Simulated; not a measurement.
## Formation energy and levels of the vacancy V_F in MgF2 (P4_2/mnm)

Charge states of V_F in MgF2 (P4_2/mnm), set against the band edges. Model: a cell of 72 host atoms with 1 F taken out.

Program: an electronic-structure code. Level of theory: place-levels on PBEsol runs: charge-transition levels and formation energies with image-charge correction and potential alignment at the atomic sites; PAW set soft_1. Results are calculated unless marked as measured.

**1. Set-up**

The cell holds 71 atoms: 24 Mg and 47 F. Its edges and angles: a = 9.418 Å, b = 9.418 Å, c = 9.329 Å, α = 90.0°, β = 90.0°, γ = 90.0°. It derives from MgF2 (space group P4_2/mnm). Nearest the centre at fractional (0.402, 0.598, 0.500): Mg25 at 2.02 Å, Mg67 at 2.03 Å, Mg61 at 2.03 Å, F47 at 2.62 Å, F70 at 2.87 Å, F15 at 2.87 Å, F9 at 2.87 Å, F64 at 2.87 Å.

Coordinates:

```xyz
71
Lattice="9.4179 0.0000 0.0000 0.0000 9.4179 0.0000 0.0000 0.0000 9.3288" Properties=species:S:1:pos:R:3 pbc="T T T"
Mg    2.3545    2.3545    1.5548
Mg    0.0000    0.0000    0.0000
F     3.2800    3.2800    0.0000
F     3.7835    0.9255    1.5548
F     1.4290    1.4290    0.0000
F     0.9255    3.7835    1.5548
Mg    2.3545    2.3545    4.6644
Mg    0.0000    0.0000    3.1096
F     3.2800    3.2800    3.1096
F     3.7835    0.9255    4.6644
F     1.4290    1.4290    3.1096
F     0.9255    3.7835    4.6644
Mg    2.3545    2.3545    7.7740
Mg    0.0000    0.0000    6.2192
F     3.2800    3.2800    6.2192
F     3.7835    0.9255    7.7740
F     1.4290    1.4290    6.2192
F     0.9255    3.7835    7.7740
Mg    2.3545    7.0634    1.5548
Mg    0.0000    4.7090    0.0000
F     3.2800    7.9889    0.0000
F     3.7835    5.6344    1.5548
F     1.4290    6.1380    0.0000
F     0.9255    8.4924    1.5548
Mg    2.3545    7.0634    4.6644
Mg    0.0000    4.7090    3.1096
F     3.2800    7.9889    3.1096
F     1.4290    6.1380    3.1096
F     0.9255    8.4924    4.6644
Mg    2.3545    7.0634    7.7740
Mg    0.0000    4.7090    6.2192
F     3.2800    7.9889    6.2192
F     3.7835    5.6344    7.7740
F     1.4290    6.1380    6.2192
F     0.9255    8.4924    7.7740
Mg    7.0634    2.3545    1.5548
Mg    4.7090    0.0000    0.0000
F     7.9889    3.2800    0.0000
F     8.4924    0.9255    1.5548
F     6.1380    1.4290    0.0000
F     5.6344    3.7835    1.5548
Mg    7.0634    2.3545    4.6644
Mg    4.7090    0.0000    3.1096
F     7.9889    3.2800    3.1096
F     8.4924    0.9255    4.6644
F     6.1380    1.4290    3.1096
F     5.6344    3.7835    4.6644
Mg    7.0634    2.3545    7.7740
Mg    4.7090    0.0000    6.2192
F     7.9889    3.2800    6.2192
F     8.4924    0.9255    7.7740
F     6.1380    1.4290    6.2192
F     5.6344    3.7835    7.7740
Mg    7.0634    7.0634    1.5548
Mg    4.7090    4.7090    0.0000
F     7.9889    7.9889    0.0000
F     8.4924    5.6344    1.5548
F     6.1380    6.1380    0.0000
F     5.6344    8.4924    1.5548
Mg    7.0634    7.0634    4.6644
Mg    4.7090    4.7090    3.1096
F     7.9889    7.9889    3.1096
F     8.4924    5.6344    4.6644
F     6.1380    6.1380    3.1096
F     5.6344    8.4924    4.6644
Mg    7.0634    7.0634    7.7740
Mg    4.7090    4.7090    6.2192
F     7.9889    7.9889    6.2192
F     8.4924    5.6344    7.7740
F     6.1380    6.1380    6.2192
F     5.6344    8.4924    7.7740
```

Screening for the image-charge correction: ε∞ = (2.03, 2.03, 2.06), ε0 = (5.73, 5.73, 4.84), from a response run on this crystal (DFPT, PBEsol) at that run's own cell.

The relaxed host is scaled by +1.5 % along all axes; the dielectric constants are those of the unstrained host.

The cell's shortest repeat is 9.3 Å.

**2. The runs of each charge state**

A transition level is the Fermi level at which two charge states cost the same, so each charge needs its own total energy, at its own relaxed structure.

Each atom starts 0.05 Å or so off its site in a random direction: a symmetric start keeps its symmetry, and would miss off-centre moves and Jahn–Teller distortions. Forces are taken at one point at (¼, ¼, ¼). The cell holds 1 electron more than the neutral one, with a uniform background that keeps it neutral on the whole.

The sampling was tested on the host first: at the k-points planned (1x1x1 shifted 0.25 0.25 0.25) its energy lies 0.000 eV an atom from the dense-mesh value, under the bound of 0.02 eV set for this test; that bounds the host's error, not the defect's.

One of the inputs; charge, spin and start change from state to state.

The input, qm1.relax/input.yaml:

```yaml
crystal:
  lattice:
    - [4.70895914, 0.0, 0.0]
    - [0.0, 4.70895914, 0.0]
    - [0.0, 0.0, 3.1095958]
  atoms:
    - { symbol: Mg, position: [0.5, 0.5, 0.5] }
    - { symbol: Mg, position: [0.0, 0.0, 0.0] }
    - { symbol: F, position: [0.69653738, 0.69653738, 0.0] }
    - { symbol: F, position: [0.80346262, 0.19653738, 0.5] }
    - { symbol: F, position: [0.30346262, 0.30346262, 0.0] }
    - { symbol: F, position: [0.19653738, 0.80346262, 0.5] }
  supercell: [2, 2, 3]
  defects: [{ vacancy: 27 }]
total_charge: -1
basis:
  ecutwfc: 420
  xc_grid: 2
hamiltonian:
  xc: pbesol
  pseudopotentials: { kind: paw, paw: { folder: soft_1 }, xc_functional: pbe }
kpoints:
  mp_grid: { grid: [1, 1, 1], shift: [0.25, 0.25, 0.25] }
scf:
  occupations: { method: fixed }
  max_iter: 80
output:
  forces: true
  charged_corrections: { epsilon: [2.03, 2.03, 2.06], static_epsilon: [5.73, 5.73, 4.84] }
relax:
  f_tol: 0.02
  max_steps: 80
  random_displacement: { amplitude: 0.05, seed: 1838 }
checkpoint:
  write: "../qm1.relax.run"
  compress: false
  write_wavefunctions: true
  write_every: 100000
```

Run with:

```console
$ dft run input.yaml --threads 4 --pin off --max-ram 7536MiB --backend cpu --events-out ev --progress --plain --runs-dir out
```

The relaxed structure is kept and the sampling changed to a 2×2×2 shifted mesh.

The run of this state that the levels use, under PBEsol:

The input, qm1.point/input.yaml:

```yaml
crystal:
  checkpoint: "../qm1.relax.run"
  host: checkpoint
total_charge: -1
basis:
  ecutwfc: 420
  xc_grid: 2
hamiltonian:
  xc: pbesol
  pseudopotentials: { kind: paw, paw: { folder: soft_1 }, xc_functional: pbe }
kpoints:
  mp_grid: { grid: [2, 2, 2], shift: [0.5, 0.5, 0.5] }
scf:
  occupations: { method: fermi_dirac, width: 0.01 }
  max_iter: 80
output:
  forces: true
  eigenvalues: true
  charged_corrections:
    epsilon: [2.03, 2.03, 2.06]
    static_epsilon: [5.73, 5.73, 4.84]
    defect_position: [0.401731, 0.598269, 0.5]
  eigenstates: { localisation: true }
  populations: true
  band_densities: [{ bands: [v1, v1] }, { bands: [c1, c1] }]
  write_density: true
  write_potential: true
  volumetric_format: npy
checkpoint:
  read: "../qm1.relax.run"
  write: "../qm1.point.run"
  compress: false
  write_wavefunctions: false
  write_every: 100000
```

Relaxations under PBEsol at one point at (¼, ¼, ¼); times on 4 threads of Arm Neoverse V1, shared host:

```
charge  moment (μB)  occupations    outcome  steps  largest displacement against the far atoms (Å)     time
    −1            0        fixed  converged      7                                            0.24     89 s
     0            1        fixed  converged      4                                            0.05  1.7 min
    +1            0        fixed  converged      4                                            0.28     60 s
```

Single points under PBEsol at a 2×2×2 shifted mesh; times on 4 threads of Arm Neoverse V1, shared host:

```
charge  moment (μB)  occupations    outcome   time
    −1            0  fermi-dirac  converged   86 s
     0            1  fermi-dirac  converged  3 min
    +1            0  fermi-dirac  converged   81 s
```

Distances (Å) from the ideal centre to the nearest atoms after relaxation with PBEsol:

```
charge  moment (μB)       1.       2.       3.      4.      5.      6.
    −1            0  Mg 1.78  Mg 1.89  Mg 1.89  F 2.65  F 2.92  F 2.93
     0            1  Mg 2.07  Mg 2.08  Mg 2.08  F 2.60  F 2.86  F 2.87
    +1            0  Mg 2.29  Mg 2.29  Mg 2.32  F 2.46  F 2.78  F 2.79
```

**3. Placing the levels, PBEsol**

A charged cell interacts with its images and the background, and its potential has another zero than the host's. place-levels removes the first by a point-charge model, screened by the static dielectric constant since the ions have relaxed around the charge, and the second by comparing potentials at atoms far from the defect.

The host is a run of the defect-free crystal in the same cutoffs, grids and k-points, so that basis and sampling errors cancel in part in the differences. Its band edges come from a run of the primitive cell that searches the zone for them. The host is run in a cell of 18 atoms on a matching mesh. Chemical potentials are energies per atom of F (F2 molecule), run with the same functional and cutoff.

The input, levels.point.yaml:

```yaml
host:
  run: host.point.run
  levels_from: { run: edges.point.run }
states: [qm1.point.run, q0_M1.point.run, qp1.point.run]
geometry_from:
  qm1.point.run: qm1.relax.run
  q0_M1.point.run: q0_M1.relax.run
  qp1.point.run: qp1.relax.run
  host.point.run: host.relax.run
chemical_potentials:
  F:
    energy: -797.650638
    dataset: "<sha256 of the dataset>"
epsilon: [2.03, 2.03, 2.06]
static_epsilon: [5.73, 5.73, 4.84]
vertical:
  - { from: qm1.point.run, to: qm1.point_neutral.run }
  - { from: qp1.point.run, to: qp1.point_neutral.run }
```

Run with:

```console
$ dft place-levels levels.point.yaml -- --threads 4 --pin off --max-ram 7536MiB
```

Numbers of over 12 decimals in the logs are rounded to 6 here.

The log of the run:

```text
[... repeated set-up lines and file paths are left out, and long positions are rounded to six places ...]
(+1/0) 5.299 eV above the valence edge, 1.300 eV under the conduction edge
(0/-1) 6.223 eV above the valence edge, 0.377 eV under the conduction edge
formation energy of charge +1: +1.433 eV with the Fermi level at the valence edge
formation energy of charge 0: +6.733 eV with the Fermi level at the valence edge
formation energy of charge -1: +12.955 eV with the Fermi level at the valence edge
vertical -1 to 0: no energy, since no alignment is typed
  the change from vertical[0].from (qm1.point.run) to vertical[0].to (qm1.point_neutral.run): by its potential at epsilon [2.03, 2.03, 2.06] it stands at 0.400 0.600 0.501, with an rms radius of about 1.9 Å (1.1 1.1 1.2 Å across the planes of the cell's [...]
vertical +1 to 0: no energy, since no alignment is typed
  the change from vertical[1].from (qp1.point.run) to vertical[1].to (qp1.point_neutral.run): by its potential at epsilon [2.03, 2.03, 2.06] it stands at 0.406 0.594 0.500, with an rms radius of about 2.9 Å (1.6 1.6 1.7 Å across the planes of the cell's [...]
  edges by pbesol of host.levels_from (edges.point.run), its mesh sampled to repeats of 27.99 Å (the valence edge +0.092 eV and the conduction edge -0.571 eV from those of the host's own run), gap 6.599 eV; the host is sampled to repeats of 26.51 Å
  the defect's cells are sampled to repeats of 26.51 Å, like sampling
  charge +1: -83633.0118 eV with its correction of +0.286 eV, at epsilon [5.73, 5.73, 4.84], aligned at sites: -0.1154 eV, mean over 39 atomic sites at or beyond 4.66 Å from the host's site at [0.4022, 0.5978, 0.5000] by the defect at [0.4017, 0.5983, [...]
  charge 0: +0.000 eV for its dipole among its images, +0.000 omitted
  charge -1: -83617.9140 eV with its correction of +0.430 eV, at epsilon [5.73, 5.73, 4.84], aligned at sites: -0.0294 eV, mean over 39 atomic sites at or beyond 4.66 Å from the host's site at [0.4022, 0.5978, 0.5000] by the defect at [0.4017, 0.5983, [...]
  of states[2] (qp1.point.run): it parts from the run at its places by a charge that spreads by about 1.7 Å along one vector (1.6 Å or more is wide), by its potential at epsilon [2.03, 2.03, 2.06], taken for that of held ions (one typed too small widens it), [...]
  of states[1] (q0_M1.point.run): stability_check_not_made
  of states[0] (qm1.point.run): its displacements don't fall off away from the defect: farther atoms stand 0.024 Å off the host's places. [...]
  of vertical[0].from (qm1.point.run): its displacements don't fall off away from the defect: farther atoms stand 0.024 Å off the host's places. [...]
  of vertical[0].to (qm1.point_neutral.run): its displacements don't fall off away from the defect: farther atoms stand 0.024 Å off the host's places. [...]
  of vertical[1].from (qp1.point.run): its displacements don't fall off away from the defect: farther atoms stand 0.049 Å off the host's places. [...]
  of vertical[1].to (qp1.point_neutral.run): its displacements don't fall off away from the defect: farther atoms stand 0.049 Å off the host's places. [...]
```

Wall time 0.37 s (4 threads of Arm Neoverse V1, shared host).

Levels between the charges placed, in eV above the valence top:

```
        gap (eV)  (+1/0)  (0/−1)
PBEsol      6.60    5.30    6.22
```

Corrections by state:

```
charge  moment (μB)  image terms and alignment (eV)  band filling (eV)                               ε used  over the lowest of its charge, as the program ranks them, band filling apart (eV)
    +1          0.0                           0.286                  -  principal values (4.84, 5.73, 5.73)                                                                              0.000
     0          1.0                           0.000                  -                                    -                                                                              0.000
    −1          0.0                           0.430                  -  principal values (4.84, 5.73, 5.73)                                                                              0.000
```

The charged structures listed were also run neutral, and place-levels reads from each pair, by the potential or the spins, how wide the charge is by which they differ; that can be the carrier of either run.

```
charge  rms radius (Å)  spread where it is widest against the cell (Å)  wide from (Å)  reading
    +1             2.9                                            1.66           1.62     wide
    −1             1.9                                            1.15           1.62   narrow
```

The neutral runs of these pairs need not share the spin of the lowest neutral state, and very wide values only mean spread over the cell.

From the program's caveats on the states, each cut to its opening words:

- charge +1: it parts from the run at its places by a charge that spreads by about 1.7 Å along one vector (1.6 Å or more is wide), by its potential at epsilon [2.03, 2.03, [...]
- charge +1: its displacements don't fall off away from the defect: farther atoms stand 0.049 Å off the host's places
- charge 0 (1 μB): flagged: stability check not made
- charge −1: its displacements don't fall off away from the defect: farther atoms stand 0.024 Å off the host's places

The host's formation energy from the elements is -3.524 eV per atom at this strain; it sets how far the chemical potentials can move.

Limit set by the element alone; other compounds of these elements are not counted. Chemical potentials from the elements' reference states: F 0.00 eV, Mg -10.57 eV. Formation energies (F-rich), with the Fermi level at the valence top and at the conduction bottom (gap 6.60 eV):

```
charge  at valence top (eV)  at conduction bottom (eV)  correction included (eV)
    +1                 1.43                       8.03                      0.29
     0                 6.73                       6.73                      0.00
    −1                12.96                       6.36                      0.43
```

```json
{"Fermi level (eV)": "0.00", "lowest formation energy (eV)": "1.43"}
{"Fermi level (eV)": "0.60", "lowest formation energy (eV)": "2.03"}
{"Fermi level (eV)": "1.20", "lowest formation energy (eV)": "2.63"}
{"Fermi level (eV)": "1.80", "lowest formation energy (eV)": "3.23"}
{"Fermi level (eV)": "2.40", "lowest formation energy (eV)": "3.83"}
{"Fermi level (eV)": "3.00", "lowest formation energy (eV)": "4.43"}
{"Fermi level (eV)": "3.60", "lowest formation energy (eV)": "5.04"}
{"Fermi level (eV)": "4.20", "lowest formation energy (eV)": "5.63"}
{"Fermi level (eV)": "4.80", "lowest formation energy (eV)": "6.23"}
{"Fermi level (eV)": "5.40", "lowest formation energy (eV)": "6.73"}
{"Fermi level (eV)": "6.00", "lowest formation energy (eV)": "6.73"}
{"Fermi level (eV)": "6.60", "lowest formation energy (eV)": "6.36"}
```

Limit set by the element alone; other compounds of these elements are not counted. Chemical potentials from the elements' reference states: Mg 0.00 eV, F -5.29 eV. Formation energies (Mg-rich), with the Fermi level at the valence top and at the conduction bottom (gap 6.60 eV):

```
charge  at valence top (eV)  at conduction bottom (eV)  correction included (eV)
    +1                -3.85                       2.75                      0.29
     0                 1.45                       1.45                      0.00
    −1                 7.67                       1.07                      0.43
```

```csv
Fermi level (eV),lowest formation energy (eV)
0.00,-3.85
0.60,-3.25
1.20,-2.65
1.80,-2.06
2.40,-1.46
3.00,-0.86
3.60,-0.25
4.20,0.35
4.80,0.95
5.40,1.45
6.00,1.45
6.60,1.07
```

**4. The same at the relaxations' own k-points**

The relaxations' own energies give the levels at their sampling, for comparison.

The input, levels.relax_mesh.yaml:

```yaml
host:
  run: host.relax.run
  levels_from: { run: edges.relax.run }
states: [qm1.relax.run, q0_M1.relax.run, qp1.relax.run]
chemical_potentials:
  F:
    energy: -797.650638
    dataset: "<sha256 of the dataset>"
```

Run with:

```console
$ dft place-levels levels.relax_mesh.yaml -- --threads 4 --pin off --max-ram 7536MiB
```

The log of the run:

```text
(+1/0) 5.299 eV above the valence edge, 1.301 eV under the conduction edge
(0/-1) 6.222 eV above the valence edge, 0.377 eV under the conduction edge
formation energy of charge +1: +1.433 eV with the Fermi level at the valence edge
formation energy of charge 0: +6.732 eV with the Fermi level at the valence edge
formation energy of charge -1: +12.954 eV with the Fermi level at the valence edge
  edges by pbesol of host.levels_from (edges.relax.run), its mesh sampled to repeats of 27.99 Å (the valence edge +0.092 eV and the conduction edge -0.571 eV from those of the host's own run), gap 6.599 eV; the host is sampled to repeats of 13.26 Å
[... the lines on each state left out ...]
```

Run time: 0.14 s. Hardware: 4 threads.

Levels between neighbouring charges, in eV above the valence top:

```
                        gap (eV)  (+1/0)  (0/−1)
one point at (¼, ¼, ¼)      6.60    5.30    6.22
  a 2×2×2 shifted mesh      6.60    5.30    6.22
```

Going from one point at (¼, ¼, ¼) to a 2×2×2 shifted mesh moves the levels that carry no band-filling term by up to 0.00 eV and formation energies against the elements by up to 0.00 eV.

**5. What came out**

```json
{"gap of the host": "6.60 eV (PBEsol)", "level (plus 1/0)": "5.30 eV above the valence top", "level (0/minus 1)": "6.22 eV above the valence top", "lowest of the charges placed, just above the valence top (0.02 eV)": "+1", "lowest of the charges placed, just below the conduction bottom (0.02 eV)": "−1", "lowest formation energy at mid-gap of the charges run, F-rich": "4.73 eV", "lowest formation energy at mid-gap of the charges run, Mg-rich": "-0.55 eV"}
```

What this shows: Of the charges placed (−1, 0 and +1), the lowest changes at 5.30 eV (+1/0) and 6.22 eV (0/−1) above the valence top, in a gap of 6.60 eV. (0/−1) lies nearer to a band edge than the share of the finite-size correction in it (0.43 eV), and that correction holds for a localised charge alone. Charges above +1 and below −1 were not placed, so these runs say nothing of levels that involve them. States placed: +1 at 0 μB; 0 at 1 μB; −1 at 0 μB. Other spin states or structures, where not listed, weren't placed. Going from one point at (¼, ¼, ¼) to a 2×2×2 shifted mesh moves the levels that carry no band-filling term by up to 0.00 eV and formation energies against the elements by up to 0.00 eV. Limits: PBEsol makes the gap too small and tends to spread out bound carriers; where a gas molecule sets a chemical potential or the host's formation energy, its binding is uncorrected.

[Logs are printed without paths, hosts, clocks, repeated set-up lines and the standing remarks that a program may print on its own settings, such as how far it seeks lower states.]

[Hosts, paths, dates, database ids (printed as entryN), source tags and the programs' standing remarks are cut or masked in the printed files.]

[Where a table of states has a column of steps, it counts the stored structures, which are thinned; the runs took as many ionic steps or more.]

[A defect's name tells the site on which it was built; relaxed atoms can leave that site.]

[For some hosts the program warned that the k-mesh of the response run may be too coarse for force constants and the static dielectric constant; such warnings are not shown here.]
